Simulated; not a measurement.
## BaTiO3 (Pm-3m): the gap up the ladder of methods

Wanted: a ladder of band gaps for BaTiO3 (Pm-3m), cheapest first.

Method: density functionals, hybrids and G0W0, plane waves, PAW.

**What was measured.**

- Gap 3.2 eV: optical gap from first-derivative diffuse reflectance spectrum; UV-vis diffuse reflectance; powder (“Influence of Rapid Heat Treatment on the Photocatalytic Activity and Stability of Barium Titanates Against a Broad Range of Pollutants”, 2024, pmc:11596716).

- Gap 3.28 eV: optical gap from first-derivative diffuse reflectance spectrum; UV-vis diffuse reflectance; powder (commercial cubic reference powder, crystallite size 31.8 nm) (“Influence of Rapid Heat Treatment on the Photocatalytic Activity and Stability of Barium Titanates Against a Broad Range of Pollutants”, 2024, pmc:11596716).

This is a report of a sequence of runs, with most program output left out.

In doubt: masses and optical values from hybrid runs of this build are listed as unsure (steps 8, 9), which bears on the screening that GW takes from such a start.

### 1. The starting structure

Symmetry: Pm-3m, No. 221, cubic system. Conventional cell: a = 4.006 Å, b = 4.006 Å, c = 4.006 Å, α = 90.00°, β = 90.00°, γ = 90.00°. Ba has 12 O at 2.83 Å nearest. Ti has 6 O at 2.00 Å nearest. Nearest to O lie 2 Ti at 2.00 Å and 4 Ba at 2.83 Å. Farther neighbours and most contacts between anions are not listed.

The cell and positions come from the Crystallography Open Database and are kept as given unless a step says otherwise. Spin-orbit coupling is left out unless a step names it. The default PAW set here is soft_2. Its files were made with PBE.

### 2. LDA on the 6×6×6 mesh

Levels along a band path, at the cheap level, show where the edges lie and whether the meshes to come will hold them.

This step: DFT, LDA, plane waves, PAW.

input.yaml reads:

```yaml
crystal:
  lattice:
    - [4.006, 0.0, 0.0]
    - [0.0, 4.006, 0.0]
    - [0.0, 0.0, 4.006]
  atoms:
    - { symbol: Ba, position: [0.5, 0.5, 0.5] }
    - { symbol: Ti, position: [0.0, 0.0, 0.0] }
    - { symbol: O, position: [0.5, 0.0, 0.0] }
    - { symbol: O, position: [0.0, 0.5, 0.0] }
    - { symbol: O, position: [0.0, 0.0, 0.5] }
kpoints:
  mp_grid: { grid: [6, 6, 6] }
  band_path:
    path:
      - [[0.0, 0.0, 0.0], [0.0, 0.5, 0.0], [0.5, 0.5, 0.0], [0.0, 0.0, 0.0], [0.5, 0.5, 0.5], [0.0, 0.5, 0.0]]
      - [[0.5, 0.5, 0.5], [0.5, 0.5, 0.0]]
    npoints: 10
hamiltonian:
  xc: lda
scf:
  occupations: { method: fermi_dirac, width: 0.02 }
  n_extra_bands: 5
output:
  eigenvalues: true
  write_density: true
  write_potential: true
  elf: true
  volumetric_format: npy
```

Started as:

```bash
dft run input.yaml --threads 3 --pin off --max-ram 92160MiB --backend cuda --events-out ev --progress --plain --runs-dir out --devices 1 --max-vram 13GiB  # rebuilt from the run's record
```

Wall time 3.5 s (1 × NVIDIA H100 80GB HBM3 (shared by 6 runs) with 3 threads of AMD EPYC 7R13 (Zen 3), shared host); peak memory 0.92 GiB.

Numbers from this step:

```
filled bands         : 20
gap                  : 1.719 eV
valence top at       : R
conduction bottom at : Γ
least direct gap     : 1.824 eV
```

The gap is indirect, with the least direct gap 0.10 eV higher.

### 3. LDA+SOC on the 6×6×6 mesh

The many-body steps leave out spin-orbit coupling, so its effect is taken from a two-component run, with twice the bands.

This step: DFT, LDA with spin-orbit coupling, plane waves, PAW.

input.yaml, the sections that differ from step 2:

```yaml
kpoints:
  mp_grid: { grid: [6, 6, 6] }
  band_path:
    path: [[0.0, 0.0, 0.0], [0.0, 0.5, 0.0], [0.5, 0.5, 0.0], [0.5, 0.5, 0.5]]
    npoints: 1
scf:
  occupations: { method: fixed }
  n_extra_bands: 10
magnetization:
  noncollinear: true
  spin_orbit: true
# crystal, hamiltonian, output: as in step 2
```

Wall time 7.2 s (1 × NVIDIA H100 80GB HBM3 (shared by 6 runs) with 3 threads); peak memory 1 GiB.

Numbers from this step:

| Quantity | Value |
| --- | --- |
| gap | 1.703 eV |
| valence top at | R |
| conduction bottom at | Γ |
| least direct gap | 1.763 eV |

The gap stands −0.02 eV against LDA.

### 4. r2SCAN on the 6×6×6 mesh

r2SCAN sits between gradient functionals and hybrids in what it does to gaps, at little more than semilocal cost.

This step: DFT, r2SCAN, plane waves, PAW.

Edit input.yaml of step 3 so:

```diff
@@ -17,9 +17,6 @@
 hamiltonian:
-  xc: lda
+  xc: r2scan
 scf:
   occupations: { method: fixed }
-  n_extra_bands: 10
-magnetization:
-  noncollinear: true
-  spin_orbit: true
+  n_extra_bands: 5
 output:
```

Wall time 4.8 s (1 × NVIDIA H100 80GB HBM3 (shared by 6 runs) with 3 threads); peak memory 0.98 GiB.

Numbers from this step:

| Property | Result |
| --- | --- |
| gap | 2.150 eV |
| valence top at | R |
| conduction bottom at | Γ |
| least direct gap | 2.267 eV |

The gap stands +0.43 eV against LDA.

### 5. HSE06 on the 4×4×4 mesh

The screened hybrid is the usual rung above semilocal functionals: a quarter of exact exchange, cut off beyond a few ångström.

This step: DFT, HSE06, plane waves, PAW.

Edit input.yaml of step 4 so:

```diff
@@ -12,3 +12,3 @@
 kpoints:
-  mp_grid: { grid: [6, 6, 6] }
+  mp_grid: { grid: [4, 4, 4] }
   band_path:
@@ -17,3 +17,3 @@
 hamiltonian:
-  xc: r2scan
+  xc: hse06
 scf:
@@ -23,5 +23 @@
   eigenvalues: true
-  write_density: true
-  write_potential: true
-  elf: true
-  volumetric_format: npy
```

Wall time 13 s (1 × NVIDIA H100 80GB HBM3 (shared by 6 runs) with 3 threads); peak memory 1.1 GiB.

Numbers from this step:

```yaml
gap: 3.182 eV
valence_top_at: R
conduction_bottom_at: Γ
least_direct_gap: 3.275 eV
```

The gap stands +1.46 eV against LDA.

### 6. PBE0 on the 4×4×4 mesh

PBE0 keeps its quarter of exact exchange at all distances, which suits crystals with ε∞ near 4 best.

This step: DFT, PBE0, plane waves, PAW.

Edit input.yaml of step 5 so:

```diff
@@ -17,3 +17,3 @@
 hamiltonian:
-  xc: hse06
+  xc: pbe0
 scf:
```

It took 9.8 s on 1 × NVIDIA H100 80GB HBM3 (shared by 6 runs) with 3 threads; peak memory 1.1 GiB.

Numbers from this step:

```yaml
gap: 3.927 eV
valence_top_at: R
conduction_bottom_at: Γ
least_direct_gap: 4.004 eV
```

The gap stands +2.21 eV against LDA.

### 7. G0W0@LDA, 4×4×4 mesh, 509 empty bands, screening to 230 eV

Now the one-shot GW correction: screening in the RPA, then the self-energy of the levels asked for.

This step: G0W0 on LDA, plane waves, PAW.

Edit input.yaml of step 6 so:

```diff
@@ -13,11 +13,11 @@
   mp_grid: { grid: [4, 4, 4] }
-  band_path:
-    path: [[0.0, 0.0, 0.0], [0.0, 0.5, 0.0], [0.5, 0.5, 0.0], [0.5, 0.5, 0.5]]
-    npoints: 1
 hamiltonian:
-  xc: pbe0
+  xc: lda
 scf:
   occupations: { method: fixed }
-  n_extra_bands: 5
-output:
-  eigenvalues: true
+gw:
+  n_empty_bands: 509
+  ecut_chi: 230.0
+  qp_bands: [v2, c2]
+  qp_kpoints: band_edges
+  screening: { model: contour_deformation }
```

Wall time 13 s (1 × NVIDIA H100 80GB HBM3 (shared by 6 runs) with 3 threads); peak memory 1.6 GiB; 21 s of CPU time.

This step gave:

```
bands summed                                 : 529
RPA ε∞ on this mesh (eigenvalues)            : 7.256, 7.256, 7.256
plane waves in the screening matrix          : 485
G0W0 gap on the mesh                         : 3.279 eV
k of the valence top                         : -0.5, -0.5, -0.5
k of the conduction bottom                   : 0, 0, 0
starting gap on the mesh                     : 1.702 eV
least direct G0W0 gap on the computed points : 3.406 eV
```

The gap on the mesh goes from 1.70 eV to 3.28 eV, a correction of +1.58 eV. Between the two edge states, bare exchange in place of the xc potential would open the gap by 12.86 eV, and correlation takes back 11.28 eV.

### 8. G0W0@HSE06, 4×4×4 mesh, 509 empty bands, screening to 230 eV

The same correction from a different start measures what one shot leaves open.

This step: G0W0 on HSE06, plane waves, PAW.

Edit input.yaml of step 7 so:

```diff
@@ -14,3 +14,3 @@
 hamiltonian:
-  xc: lda
+  xc: hse06
 scf:
```

The job ended after 47 s (1 × NVIDIA H100 80GB HBM3 (shared by 6 runs) with 3 threads; peak memory 1.8 GiB).

This step gave:

- bands summed: 529
- RPA ε∞ on this mesh (eigenvalues): 4.865, 4.865, 4.865
- plane waves in the screening matrix: 485
- G0W0 gap on the mesh: 3.480 eV
- k of the valence top: -0.5, -0.5, -0.5
- k of the conduction bottom: 0, 0, 0
- starting gap on the mesh: 3.182 eV
- least direct G0W0 gap on the computed points: 3.626 eV

Against the run with 4×4×4 mesh, 509 empty bands, screening to 230 eV on LDA, the gap moves by +0.20 eV, while the start moved by +1.48 eV.

### 9. G0W0@PBE0, 4×4×4 mesh, 509 empty bands, screening to 230 eV

This step: G0W0 on PBE0, plane waves, PAW.

Edit input.yaml of step 8 so:

```diff
@@ -14,3 +14,3 @@
 hamiltonian:
-  xc: hse06
+  xc: pbe0
 scf:
```

Elapsed: 38 s, on 1 × NVIDIA H100 80GB HBM3 (shared by 6 runs) with 3 threads; peak memory 1.8 GiB; 49 s of CPU time.

This step gave:

| Property | Result |
| --- | --- |
| bands summed | 529 |
| RPA ε∞ on this mesh (eigenvalues) | 4.489, 4.489, 4.489 |
| plane waves in the screening matrix | 485 |
| G0W0 gap on the mesh | 3.752 eV |
| k of the valence top | -0.5, -0.5, -0.5 |
| k of the conduction bottom | 0, 0, 0 |
| starting gap on the mesh | 3.927 eV |
| least direct G0W0 gap on the computed points | 3.889 eV |

Against the run with 4×4×4 mesh, 509 empty bands, screening to 230 eV on HSE06, the gap moves by +0.27 eV, while the start moved by +0.74 eV.

### 10. The ladder

Times are wall times on 1 × NVIDIA H100 80GB HBM3 (shared by 6 runs) with 3 threads of AMD EPYC 7R13 (Zen 3), shared host, good to a factor of about two. G0W0 rows are gaps on the mesh, lowered by the amount that the mesh misses the start's edges, a rough step that assumes the same correction there, and left as they are where G0W0 moved an edge. Each GW time includes its own self-consistent start, and the row with a band path holds that path's cost.

| level | mesh | empty bands, cutoff | gap (eV) | least direct gap (eV) | time |
| --- | --- | --- | --- | --- | --- |
| LDA | 6×6×6 | - | 1.72 | 1.82 | 3.5 s |
| LDA+SOC | 6×6×6 | - | 1.70 | 1.76 | 7.2 s |
| r2SCAN | 6×6×6 | - | 2.15 | 2.27 | 4.8 s |
| HSE06 | 4×4×4 | - | 3.18 | 3.27 | 13 s |
| PBE0 | 4×4×4 | - | 3.93 | 4.00 | 9.8 s |
| G0W0@LDA | 4×4×4 | 509, 230 eV | 3.28 | - | 13 s |
| G0W0@HSE06 | 4×4×4 | 509, 230 eV | 3.48 | - | 47 s |
| G0W0@PBE0 | 4×4×4 | 509, 230 eV | 3.75 | - | 38 s |

### 11. What came out

* LDA: 1.72 eV
* LDA+SOC: 1.70 eV
* r2SCAN: 2.15 eV
* HSE06: 3.18 eV
* PBE0: 3.93 eV
* G0W0@LDA: 3.28 eV (529 bands)
* G0W0@HSE06: 3.48 eV (529 bands)
* G0W0@PBE0: 3.75 eV (529 bands)
* how G0W0 is read: gap on the mesh, lowered by the amount that the mesh misses the start's edges, a rough step that assumes the same correction there
* known limits: not at the basis limit; no spin-orbit coupling; coarse k mesh

**Reading.** The lowest rung within 0.25 eV of the measured gap is HSE06 (3.18 eV). Of the functionals, HSE06 lies nearest G0W0@LDA (−0.10 eV). The G0W0 values span 0.47 eV over their starting points, which themselves span 2.22 eV. PBE0 lies 0.74 eV above HSE06, from the long-range exchange that HSE06 screens away. Spin-orbit coupling changes the LDA gap by −0.02 eV; only rows marked SOC hold it. Against experiment, by G0W0@LDA: the gap of 3.28 eV lies +0.08 eV from the measured 3.2 eV (optical, 2024); the gap of 3.28 eV lies −0.001 eV from the measured 3.28 eV (optical, 2024). An exciton line or allowed optical edge lies below the quasiparticle gap by the binding energy; a forbidden edge can push the onset above it. Against 3.24 eV, taken from the reports other than exciton lines (an optical edge can lie above the fundamental gap where that is forbidden), the errors run: G0W0@LDA +0.04, HSE06 −0.06, G0W0@HSE06 +0.24, G0W0@PBE0 +0.51, PBE0 +0.69, r2SCAN −1.09, LDA −1.52, LDA+SOC −1.54 eV. The calculation has static nuclei and no excitons; a measured gap holds zero-point and thermal motion, which mostly lowers it. Bands and cutoff are finite, so the gap is not at the basis limit. The miss can reach some tenths of an eV and take either sign; the mesh is an error of its own. The 4×4×4 mesh is coarse for this cell (its supercell is 16 Å along the shortest edge). The RPA ε∞ on it, from the LDA start, is 7.26; such meshes misread the long-range screening, most where the gap is narrow. The program warns that the mesh is coarse for exact exchange, which bears on the hybrid start's gap. This is the ideal cubic cell; many perovskites, halides above all, are cubic only on average, and local tilts or off-centring can widen the gap.

[Paths, hosts, dates, memory and timing lines, banners, echoed tables and standing remarks are left out of the program output.]

[Logs are printed without paths, hosts, clocks, repeated set-up lines and the standing remarks that a program may print on its own settings, such as how far it seeks lower states.]

[Runs of the session that timed out or met a known fault of the program may be left out.]

[Cells called generated may have been cut or substituted from an entry of the Crystallography Open Database or the Materials Project.]

[Hosts, paths, dates, database ids (printed as entryN), source tags and the programs' standing remarks are cut or masked in the printed files.]
